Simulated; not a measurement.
**CdSe (Cadmoselite): band gap by G0W0 on PBE**

Wanted: the fundamental gap of CdSe (Cadmoselite) with a many-body correction, and what it costs.

Method: PBE, then G0W0 on it, plane waves, PAW.

The database entry behind the starting cell differs from later determinations by our own check (inner coordinate of an old entry), so it need not match the best structure at ambient conditions.

## Step 1: The starting structure

Symmetry: P6_3mc, No. 186, hexagonal system. The conventional cell has a = 4.300 Å, b = 4.300 Å, c = 7.020 Å, α = 90.00°, β = 90.00°, γ = 120.00°. Nearest to Cd lie 4 Se at 2.61 to 2.70 Å. Nearest to Se lie 4 Cd at 2.61 to 2.70 Å. Farther neighbours and most contacts between anions are not listed.

The cell and positions come from the Crystallography Open Database and are kept as given unless a step says otherwise. The default PAW set here is soft_2. Its files were made with PBE.

## Step 2: The PBE band structure

The cheap functional maps the bands first; the places of the edges decide which points the dearer methods must see.

This step: DFT, PBE, plane waves, PAW.

The input, input.yaml:

```yaml
crystal:
  lattice:
    - [4.3, 0.0, 0.0]
    - [-2.15, 3.7239092363, 0.0]
    - [0.0, 0.0, 7.02]
  atoms:
    - { symbol: Cd, position: [0.3333333333, 0.6666666667, 0.0] }
    - { symbol: Cd, position: [0.6666666667, 0.3333333333, 0.5] }
    - { symbol: Se, position: [0.3333333333, 0.6666666667, 0.385] }
    - { symbol: Se, position: [0.6666666667, 0.3333333333, 0.885] }
kpoints:
  mp_grid: { grid: [6, 6, 4] }
  band_path:
    path:
      - [[0.0, 0.0, 0.0], [0.5, 0.0, 0.0], [0.33333333, 0.33333333, 0.0], [0.0, 0.0, 0.0], [0.0, 0.0, 0.5], [0.5, 0.0, 0.5], [0.33333333, 0.33333333, 0.5], [0.0, 0.0, 0.5]]
      - [[0.5, 0.0, 0.5], [0.5, 0.0, 0.0]]
      - [[0.33333333, 0.33333333, 0.5], [0.33333333, 0.33333333, 0.0]]
    npoints: 10
hamiltonian:
  xc: pbe
scf:
  occupations: { method: fermi_dirac, width: 0.02 }
  n_extra_bands: 5
output:
  eigenvalues: true
  write_density: true
  write_potential: true
  elf: true
  volumetric_format: npy
```

Run with:

```sh
$ dft run input.yaml --threads 3 --pin off --max-ram 92160MiB --backend cuda --events-out ev --progress --plain --runs-dir out --devices 1 --max-vram 13GiB
```

Numbers of over 12 decimals in the logs are rounded to 6 here.

What it wrote:

```text
scf.n_extra_bands = 5 over 36 filled bands (N_el = 72.0): the run solves 41 bands
GPUs: using 1 of 1 available (devices: 1).
Engine: dft, x86_64-unknown-linux-gnu
Pseudopotentials: kind: paw
Pseudopotential: Cd, paw, valence charge 20, recommended cutoff 420 eV (normal), Cd.paw
Pseudopotential: Se, paw, valence charge 16, recommended cutoff 420 eV (normal), Se.paw
Functional definition: PBE
  parameter kappa = 0.804
  parameter beta = 0.066725
  exchange = pbe_x(kappa = kappa, mu = beta*pi^2/3)
  correlation = pbe_c(beta = beta)
device memory: the entry about to start is reckoned to put 1.7 GiB on a device that reports 30.0 GiB free (of which the cap on the GPU budget leaves the run 13.0 GiB)
GPU FFT provider: cuFFT
GPU libraries: cuBLAS 13.8.2, cuFFT 12.4.0, cuSOLVER 12.3.4
Crystal: 4 atoms, lattice volume = 112.410 Å³
Basis set: ecut = 420 eV, 2189 PW (Γ)
Bands: 41, of which v1, the nominal top of the filled ones, is band 36 counted from 1 (35 counted from 0)
Symmetry: 12 space group operations
Space group: P63mc (ITA 186), of the structure as read, at distance tolerance 4.8e-5 Å
k-points: 21 of 144 (time reversal used)
Non-local potential: Cd, projectors of the file, l = 0: 3, l = 1: 2, l = 2: 2, l = 3: 1
Non-local potential: Se, projectors of the file, l = 0: 2, l = 1: 2, l = 2: 3, l = 3: 1
PAW form: soft (Blöchl's): semilocal exchange-correlation on the pseudo side does not see the compensation charge
PAW one-centre angular grid: Cd, 590 points (default); XC on 64 Gauss nodes
PAW one-centre angular grid: Se, 590 points (default); XC on 64 Gauss nodes
Initial density: superposition of atomic densities (neutral atoms: chi_scale 0, normalization atom), corrected by the library's trained network
Initial wavefunctions: pseudopotential atomic-orbital guess
GPU buffer pool allocated for 43200 grid points (all kernels)
GPU transforms: local potential and band sums: pruned to the plane-wave sphere, on 30×30×48
Functional: x = pbe(κ = 0.804, μ = 0.219515), c = pbe(β = 0.066725)
SCF iter   1: F=—  HF=-27449.505389 eV  |F-HF|=—  |Δ(HF+E_count)|=         —  Δρ=8.61e-4  dr2=1.66e-3  ethr=1.77e-3  ⟨swp⟩=6.2  Hψ=3025  notcnv=0
preconditioner: auto → Resta (q_TF=auto, 2.533 Å⁻¹)  ε∞=4.6  [insulator: Δε(μ)=0.690 eV  Ē_g=11.103 eV  σ=0.020 eV  W_gap=1.00  n_scr=34 (ndim 8)  ℏωp=21.0 eV  f_vac=0.201  D(μ)=0.00/eV (n_scr^D=0)  ε∞_Penn≈4.6]
SCF iter   2: F=—  HF=-27449.506489 eV  |F-HF|=—  |Δ(HF+E_count)|=   1.10e-3  Δρ=4.77e-4  dr2=4.60e-4  ethr=2.31e-6  ⟨swp⟩=2.1  Hψ=1526  notcnv=0
SCF iter   3: F=—  HF=-27449.507026 eV  |F-HF|=—  |Δ(HF+E_count)|=   5.38e-4  Δρ=2.03e-4  dr2=4.30e-5  ethr=6.39e-7  ⟨swp⟩=2.0  Hψ=1296  notcnv=0
SCF iter   4: F=—  HF=-27449.507892 eV  |F-HF|=—  |Δ(HF+E_count)|=   8.66e-4  Δρ=9.40e-5  dr2=1.09e-5  ethr=5.97e-8  ⟨swp⟩=2.2  Hψ=1314  notcnv=0
SCF iter   5: F=—  HF=-27449.507908 eV  |F-HF|=—  |Δ(HF+E_count)|=   1.63e-5  Δρ=2.89e-5  dr2=1.48e-6  ethr=1.52e-8  ⟨swp⟩=2.0  Hψ=1172  notcnv=0
SCF iter   6: F=—  HF=-27449.507910 eV  |F-HF|=—  |Δ(HF+E_count)|=   1.65e-6  Δρ=1.06e-5  dr2=1.19e-7  ethr=2.05e-9  ⟨swp⟩=2.0  Hψ=1449  notcnv=0
SCF iter   7: F=-27449.507910 eV  HF=-27449.507910 eV  |F-HF|=1.23e-9  |Δ(HF+E_count)|=   2.34e-7  Δρ=6.25e-6  dr2=3.76e-8  ethr=1.39e-10  ⟨swp⟩=4.2  Hψ=2560  notcnv=0
SCF 1 converged in 7 iterations: F = -27449.507910 eV  dr2 = 3.76e-8
  greatest PAW one-centre occupation: 1.000 electrons in one spin orbital (limit 2), on the Cd atom at site 0 (counted from 0), in its partial waves of l = 0
device memory: the entry about to start is reckoned to put 1.9 GiB on a device that reports 42.5 GiB free (of which the cap on the GPU budget leaves the run 13.0 GiB)
NSCF: frozen V_eff on 93 k-points
SCF converged after 7 iterations
Free energy (F): -27449.507910 eV
Harris-Foulkes:  -27449.507910 eV  (|F-HF|=1.23e-9)
Internal energy: -27449.507910 eV  (E = F + TS)
E sigma→0 (E₀):  -27449.507910 eV
Fermi energy:    7.838686 eV
--- Per-component energies (eV) ---
  E_band       = -1779.169595
  E_kinetic    = 1248.264109
  E_local      = -12776.526027  (includes V_loc(G=0)·N_el)
  E_nonlocal   = -1124.724092
  E_hartree    = 6078.130255
  E_xc         = -562.483137
  E_vxc        = -640.395797  (∫ρ·V_xc dr)
  E_paw        = -11989.165099  (= ΣΔE_a)
  E_vpaw       = -642.067560  (= ΣTr[D̂ρ^β])
  E_aug_tail   = -0.001150  (compensation charges beyond the density's cutoff)
  E_ewald      = -8323.002769
  E_smearing   = -0.000000  (= −TS)
  E_closure    = -0.000000  (closes the sum)
  Σ components = -27449.507910   (vs F -27449.507910, Δ=0.00e0)
--- Band table (eV; the first three rows and the last of 21) ---
  k-point 0: bands = [... 32 lower, 6.7624, 7.4667, 7.4783, 7.4783, 8.1802, 9.6002, 13.3664, 13.3664, ... 1 higher]
  k-point 1: bands = [... 32 lower, 6.8602, 6.8602, 7.3656, 7.3656, 9.2058, 9.7042, 13.1751, 13.4484, ... 1 higher]
  k-point 2: bands = [... 32 lower, 7.1055, 7.1055, 7.1055, 7.1055, 9.8171, 9.8171, 13.2984, 13.2984, ... 1 higher]
  k-point 20: bands = [... 32 lower, 4.9956, 4.9956, 6.4231, 6.4231, 11.2795, 11.2795, 13.3971, 13.3971, ... 1 higher]
```

It took 8.9 s on 1 × NVIDIA H100 80GB HBM3 (shared by 6 runs) with 3 threads of AMD EPYC 7R13 (Zen 3), shared host; peak memory 0.92 GiB.

Reading the cycles: dr2 is the Hartree energy of the density residual (eV), the measure of convergence; HF is the Harris–Foulkes estimate of the energy, which meets the free energy F at convergence.

This step gave:

- filled bands: 36
- gap: 0.7019 eV
- valence top at: Γ
- conduction bottom at: Γ
- least direct gap: 0.7019 eV

The gap is direct, at Γ.

The electronic bands at the labelled points (eV, zero at the top of the highest nominally filled band):

```tsv
point	band 33	band 34	band 35	band 36	band 37	band 38	band 39	band 40
Γ	-0.72	-0.01	0.00	0.00	0.70	2.12	5.89	5.89
halfway	-2.17	-1.34	-0.44	-0.43	2.62	3.45	5.21	5.90
M	-2.56	-1.85	-1.24	-0.83	3.23	3.31	4.81	6.15
halfway	-2.65	-2.14	-1.40	-1.32	3.94	4.26	4.67	6.14
K	-3.06	-1.79	-1.79	-1.78	4.39	4.80	4.80	7.05
halfway	-2.48	-1.69	-0.76	-0.56	3.06	4.08	5.15	5.53
Γ	-0.72	-0.01	0.00	0.00	0.70	2.12	5.89	5.89
halfway	-0.62	-0.62	-0.11	-0.11	1.73	2.23	5.70	5.97
A	-0.37	-0.37	-0.37	-0.37	2.34	2.34	5.82	5.82
halfway	-1.34	-1.34	-0.91	-0.91	3.40	3.40	4.97	4.97
L	-1.38	-1.38	-1.29	-1.29	2.99	2.99	4.79	4.79
halfway	-2.02	-2.02	-1.12	-1.12	3.51	3.51	5.24	5.24
H	-2.48	-2.48	-1.06	-1.06	3.80	3.80	5.92	5.92
halfway	-1.37	-1.37	-1.21	-1.21	3.77	3.77	4.97	4.97
A	-0.37	-0.37	-0.37	-0.37	2.34	2.34	5.82	5.82
jump to L	-1.38	-1.38	-1.29	-1.29	2.99	2.99	4.79	4.79
halfway	-2.09	-1.72	-1.06	-1.00	2.84	3.37	5.15	5.20
M	-2.56	-1.85	-1.24	-0.83	3.23	3.31	4.81	6.15
jump to H	-2.48	-2.48	-1.06	-1.06	3.80	3.80	5.92	5.92
halfway	-2.90	-2.00	-1.42	-1.42	4.32	4.32	4.85	6.39
K	-3.06	-1.79	-1.79	-1.78	4.39	4.80	4.80	7.05
```

Valence density in the ac plane at fractional y = 0.333, with atoms of Cd and Se within 0.2 Å of it. It is the smooth field of the valence electrons, not physical close to the nuclei.

Ten steps, logarithmic in the rise over the least value, from '0' (0 e/Å³) to '9' (33 e/Å³), each cell a mean:
```
00000112465321
00000124798521
00000124898521
00000013576421
00000012343210
00000001121100
00000000111100
00000001122100
00000012454310
00000014787521
00000125898631
00000125788631
01111113566421
01110001232110
00000000010000
00000000000000
00000000000000
00000000000000
00000000000000
00000000000000
00000000111100
00000011222110
```
Columns run along a (4.3 Å), rows up along c (7.0 Å). Atoms in or near the plane, at fractional coordinates: Cd at (0.67, 0.50), Se at (0.67, 0.88).

Electrostatic potential energy in the ac plane at fractional y = 0.333, with atoms of Cd and Se within 0.2 Å of it. With pseudopotentials it is smooth inside the atoms' cores, unlike the true potential.

Ten even steps from '_' (-18 eV) to '@' (12 eV), each cell a mean:
```
%%%%%%%%%%%%##--::--::::**%%
@@%%%%%%%%%%++::==**++::==##
@@@@@@@@@@%%++::++****----##
@@@@@@@@@@%%**::--====::++%%
@@@@@@@@@@@@%%++::::::==##@@
@@@@@@@@@@@@@@%%##****%%@@@@
@@@@@@@@@@@@@@%%%%##%%%%@@@@
@@@@@@@@@@@@%%##**++**##%%@@
@@@@@@@@@@@@##==::....--**%%
@@@@@@@@@@%%++..______..==##
@@@@@@@@@@%%==__________--##
@@@@@@@@@@%%++..________--##
@@%%%%%%%%%%**--..____::++%%
@@%%%%%%@@@@%%**==--==++%%%%
@@@@@@@@@@@@@@%%%%##%%%%@@@@
@@@@@@@@@@@@@@@@@@@@@@@@@@@@
@@@@@@@@@@@@@@@@@@@@@@@@@@@@
@@@@@@@@@@@@@@@@@@@@@@@@@@@@
@@@@@@@@@@@@@@@@@@@@@@@@@@@@
@@@@%%@@@@@@@@@@@@@@@@@@@@@@
@@%%%%%%%%@@@@@@%%%%%%%%@@@@
%%%%%%%%%%@@%%##==--==**%%@@
```
Columns run along a (4.3 Å; values clipped at the 3rd and 97th percentile), rows up along c (7.0 Å). Atoms in or near the plane, at fractional coordinates: Cd at (0.67, 0.50), Se at (0.67, 0.88).

## Step 3: The quasiparticle correction

Now the one-shot GW correction: screening in the RPA, then the self-energy of the levels asked for.

This step: G0W0 on PBE, plane waves, PAW.

input.yaml, the sections that differ from step 2:

```yaml
kpoints:
  mp_grid: { grid: [6, 6, 2] }
scf:
  occupations: { method: fixed }
gw:
  n_empty_bands: 721
  ecut_chi: 200.0
  qp_bands: [v2, c2]
  qp_kpoints: band_edges
  screening: { model: contour_deformation }
# crystal, hamiltonian: as in step 2
# output: removed
```

What it wrote:

```text
GPUs: using 1 of 1 available (devices: 1).
[...]
GPU FFT provider: cuFFT
GPU libraries: cuBLAS 13.8.2, cuFFT 12.4.0, cuSOLVER 12.3.4
Crystal: 4 atoms, lattice volume = 112.410 Å³
Basis set: ecut = 420 eV, 2189 PW (Γ)
Bands: 44, of which v1, the nominal top of the filled ones, is band 36 counted from 1 (35 counted from 0)
Symmetry: 12 space group operations
[...]
k-points: 14 of 72
[...]
GPU buffer pool allocated for 43200 grid points (all kernels)
[...]
SCF iter   1: F=—  HF=-27449.505202 eV  |F-HF|=—  |Δ(HF+E_count)|=         —  Δρ=8.78e-4  dr2=1.66e-3  ethr=1.77e-3  ⟨swp⟩=4.9  Hψ=1878  notcnv=0  defer=82
[...]
SCF iter   6: F=-27449.506470 eV  HF=-27449.506470 eV  |F-HF|=1.82e-7  |Δ(HF+E_count)|=   1.38e-6  Δρ=9.83e-6  dr2=9.75e-8  ethr=1.39e-10  ⟨swp⟩=7.7  Hψ=2610  notcnv=0
SCF 1 converged in 6 iterations: F = -27449.506470 eV  dr2 = 9.75e-8
[...]
NSCF: frozen V_eff on 14 k-points
the band table was solved once the SCF had ended and its energy, with any forces and stress, was formed, with the checks that follow a solve (2522 applications of the Hamiltonian). They found nothing against the state; the energy, forces and stress were not computed again (output.eigenvalues in the input reference)
[...]
G₀W₀ screening: q 1/14
[... further progress lines ...]
SCF converged after 6 iterations
Free energy (F): -27449.506470 eV
[...]
Internal energy: -27449.506470 eV  (E = F + TS)
E sigma→0 (E₀):  -27449.506470 eV
Fermi energy:    7.476923 eV
[...]
--- Band table (eV; the first three rows and the last of 14) ---
  k-point 0: bands = [... 32 lower, 6.7613, 7.4679, 7.4769, 7.4769, 8.1800, 9.5997, 13.3658, 13.3658, ... 4 higher]
  k-point 1: bands = [... 32 lower, 7.1043, 7.1043, 7.1043, 7.1043, 9.8167, 9.8167, 13.2994, 13.2994, ... 4 higher]
  k-point 2: bands = [... 32 lower, 6.0578, 6.4284, 7.2612, 7.2807, 9.4952, 10.5859, 12.7608, 13.6857, ... 4 higher]
  k-point 13: bands = [... 32 lower, 4.9946, 4.9946, 6.4237, 6.4237, 11.2799, 11.2799, 13.3973, 13.3973, ... 4 higher]
--- G₀W₀: contour deformation, 8 samples at zero and on the imaginary axis and 1 off it, 72 q-points, 721 empty bands' worth ---
  eigenvalues of the whole cell's RPA ε∞ on this k-mesh (on a slab, of 1 + 4πα/V) = 15.5741, 15.5741, 15.8452; static W/v taken at q = 0 is 0.063594
  bands read: the sum over 757 bands ends inside a degenerate multiplet in 7 slots, whose members it reads at an even weight; the widest, k=1: bands 757 to 758 (counted from 1) at 1/2 each
  gw.qp_kpoints: band_edges: 10 of 14 stored k-points solved, in 1 pass; an edge of the gap read off the rows below is read off those points alone
    valence top: of the k-points left out ik 8 came nearest to being solved in a further pass, in band 36 (counted from 1, as in the quasiparticle table): it holds the edge there only if its correction is more favourable than any solved in that band by at least 0.557 eV; those differ by 0.091 eV
    conduction bottom: of the k-points left out ik 8 came nearest to being solved in a further pass, in band 37 (counted from 1, as in the quasiparticle table): it holds the edge there only if its correction is more favourable than any solved in that band by at least 2.359 eV; those differ by 0.153 eV
  `?` marks the rows in doubt; gw_qp.tsv's column doubts and the gw_qp event give each row's grounds
    ik  band        ε_KS         Σx   Σc(E_QP)       V_xc       Z   E_QP_lin       E_QP  E_QP is
     0    35      7.4769   -19.8757     1.7433   -17.4748  0.7244     6.7429     6.8193  root
     0    36      7.4769   -19.8757     1.7433   -17.4748  0.7244     6.7429     6.8193  root
     0    37      8.1800    -9.3881    -3.5216   -12.8669  0.7561     8.1373     8.1371  root
     0    38      9.5997    -8.5231    -3.9029   -12.4852  0.7529     9.6592     9.6590  root
     1    35      7.1043   -19.4148     1.9163   -16.8215  0.7217     6.3327     6.4274  root
     1    36      7.1043   -19.4148     1.9163   -16.8215  0.7217     6.3327     6.4274  root
     1    37      9.8167    -9.1606    -3.8594   -13.0571  0.7485     9.8539     9.8538  root
     1    38      9.8167    -9.1606    -3.8594   -13.0571  0.7485     9.8539     9.8538  root
     2    35      7.2612   -19.5806     1.8356   -17.0766  0.7225     6.5072     6.5928  root
     2    36      7.2807   -19.2142     1.9394   -16.5966  0.7194     6.5059     6.6025  root
     2    37      9.4952   -10.4281    -3.4999   -13.8838  0.7440     9.4510     9.4509  root
     2    38     10.5859    -8.9988    -4.0649   -13.1526  0.7425    10.6752    10.6747  root
     3    35      6.8213   -19.0053     2.0069   -16.3140  0.7188     6.0321     6.1369  root ?
     3    36      6.8213   -19.0053     2.0069   -16.3140  0.7188     6.0321     6.1369  root ?
     3    37     10.6668    -9.4443    -4.0856   -13.6058  0.7391    10.7430    10.7426  root
     3    38     10.6668    -9.4443    -4.0856   -13.6058  0.7391    10.7430    10.7426  root
     4    35      6.7147   -18.3729     2.0354   -15.6070  0.7152     5.9103     5.9841  root
     4    36      6.8437   -19.0202     2.0104   -16.3258  0.7180     6.0555     6.1597  root ?
     4    37     10.4871    -9.1792    -4.0650   -13.3179  0.7408    10.5611    10.5608  root
     4    38     10.9049    -7.8626    -4.0060   -11.9213  0.7482    10.9578    10.9576  root
     5    35      6.3243   -18.3443     2.1310   -15.4689  0.7128     5.5056     5.5800  root
     5    36      6.3243   -18.3443     2.1310   -15.4689  0.7128     5.5056     5.5800  root
     5    37     10.7216    -8.0289    -4.0069   -12.0724  0.7472    10.7582    10.7581  root
     5    38     10.7216    -8.0289    -4.0069   -12.0724  0.7472    10.7582    10.7581  root
     6    35      6.2437   -17.8109     2.1708   -14.8882  0.7107     5.4159     5.4920  root
     6    36      6.6457   -18.7440     2.0447   -15.9707  0.7158     5.8434     5.9172  root
     6    37     10.7091    -8.7567    -4.1372   -12.9906  0.7427    10.8064    10.8058  root
     6    38     10.7924    -7.7463    -3.9136   -11.6873  0.7508    10.8198    10.8198  root
     7    35      6.1890   -18.0226     2.1933   -15.0810  0.7092     5.3652     5.4407  root
     7    36      6.1890   -18.0226     2.1933   -15.0810  0.7092     5.3652     5.4407  root
     7    37     10.4717    -7.8038    -3.9129   -11.7316  0.7513    10.4867    10.4867  root
     7    38     10.4717    -7.8038    -3.9129   -11.7316  0.7513    10.4867    10.4867  root
    11    35      6.3282   -18.1049     2.1539   -15.2035  0.7112     5.5054     5.5807  root
    11    36      6.3282   -18.1049     2.1539   -15.2035  0.7112     5.5054     5.5807  root
    11    37     11.0502    -8.2055    -4.1141   -12.3867  0.7432    11.1175    11.1173  root
    11    38     11.0502    -8.2055    -4.1141   -12.3867  0.7432    11.1175    11.1173  root
    13    35      6.4237   -18.2252     2.1452   -15.3318  0.7117     5.6006     5.6756  root
    13    36      6.4237   -18.2252     2.1452   -15.3318  0.7117     5.6006     5.6756  root
    13    37     11.2799    -8.1039    -4.2429   -12.4559  0.7412    11.3898    11.3890  root
    13    38     11.2799    -8.1039    -4.2429   -12.4559  0.7412    11.3898    11.3890  root
```

It took 69 s on 1 × NVIDIA H100 80GB HBM3 (shared by 6 runs) with 3 threads; peak memory 2.8 GiB; 1.9 min of CPU time.

This step gave:

```yaml
bands_summed: 757
rpa_eps_infinity_on_this_mesh_eigenvalues: 15.57, 15.57, 15.85
plane_waves_in_the_screening_matrix: 701
q_points_in_the_mesh: 72
g0w0_gap_on_the_mesh: 1.318 eV
k_of_the_valence_top: 0, 0, 0
k_of_the_conduction_bottom: 0, 0, 0
starting_gap_on_the_mesh: 0.7031 eV
z_at_the_valence_top: 0.7244
z_at_the_conduction_bottom: 0.7561
least_direct_g0w0_gap_on_the_computed_points: 1.318 eV
```

The gap on the mesh goes from 0.70 eV to 1.32 eV, a correction of +0.61 eV. Between the two edge states, bare exchange in place of the xc potential would open the gap by 5.88 eV, and correlation takes back 5.26 eV.

Limits: finite bands, cutoff and mesh; no spin-orbit coupling; coarse k mesh. v1 is the top filled band, c1 the lowest empty one. Levels before and after the correction, in eV, zero at the valence-band top of each column:

```tsv
	conduction bottom	valence top
Kohn-Sham	0.70	0.00
G0W0	1.32	0.00
```

```tsv
	level	occupation	energy (eV)
Kohn-Sham	Γ v2-v1	2	0.000
Kohn-Sham	Γ c1	0	0.703
Kohn-Sham	Γ c2	0	2.123
G0W0	Γ v2-v1	2	0.000
G0W0	Γ c1	0	1.318
G0W0	Γ c2	0	2.840
```

(Part 1 of 2 ends here.)

[Paths, hosts, dates, memory and timing lines, banners, echoed tables and standing remarks are left out of the program output.]

[Logs are printed without paths, hosts, clocks, repeated set-up lines and the standing remarks that a program may print on its own settings, such as how far it seeks lower states.]

[Runs of the session that timed out or met a known fault of the program may be left out.]

[Cells called generated may have been cut or substituted from an entry of the Crystallography Open Database or the Materials Project.]

[Hosts, paths, dates, database ids (printed as entryN), source tags and the programs' standing remarks are cut or masked in the printed files.]
